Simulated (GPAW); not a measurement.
Planning a run of GPAW 26.7.0 on BaF2 (Frankdicksonite). The input:

```python
import json
import numpy as np
from gpaw.mpi import world
from gpaw import GPAW

calc = GPAW('gs.gpw').fixed_density(kpts={'size': (4, 4, 4), 'gamma': True},
    parallel={'domain': 1, 'band': 1},
    txt='nscf.txt')
calc.diagonalize_full_hamiltonian(nbands=258)
calc.write('full.gpw', mode='all')
res = {}
kpts = calc.get_ibz_k_points()
res['kpts'] = kpts
res['eigenvalues'] = [calc.get_eigenvalues(kpt=k) for k in range(len(kpts))]
res['n_electrons'] = calc.get_number_of_electrons()

if world.rank == 0:
    with open('result.json', 'w') as f:
        json.dump(res, f, default=lambda x: x.tolist())
```

```sh
mpirun -n 4 gpaw python run.py
```

The stored states that it reads are on a 4×4×4 mesh. The structure is cubic, space group Fm-3m (No. 225). The conventional cell has a = 6.200 Å, b = 6.200 Å, c = 6.200 Å, α = 90.00°, β = 90.00°, γ = 90.00°. Nearest to Ba lie 8 F at 2.68 Å. Nearest to F lie 4 Ba at 2.68 Å. Farther neighbours and most contacts between anions are not listed.

Q: How long will it take on 4 MPI ranks of Arm Neoverse V2, shared host, and how much memory?

It took 18 s; on shared hardware allow 9.2 s to 37 s. Peak host memory was 1.9 GiB.

[Paths, hosts, dates, memory and timing lines, banners, echoed tables and standing remarks are left out of the program output.]

[Logs are printed without paths, hosts, clocks, repeated set-up lines and the standing remarks that a program may print on its own settings, such as how far it seeks lower states.]

[Runs of the session that timed out or met a known fault of the program may be left out.]

[Hosts, paths, dates, database ids (printed as entryN), source tags and the programs' standing remarks are cut or masked in the printed files.]
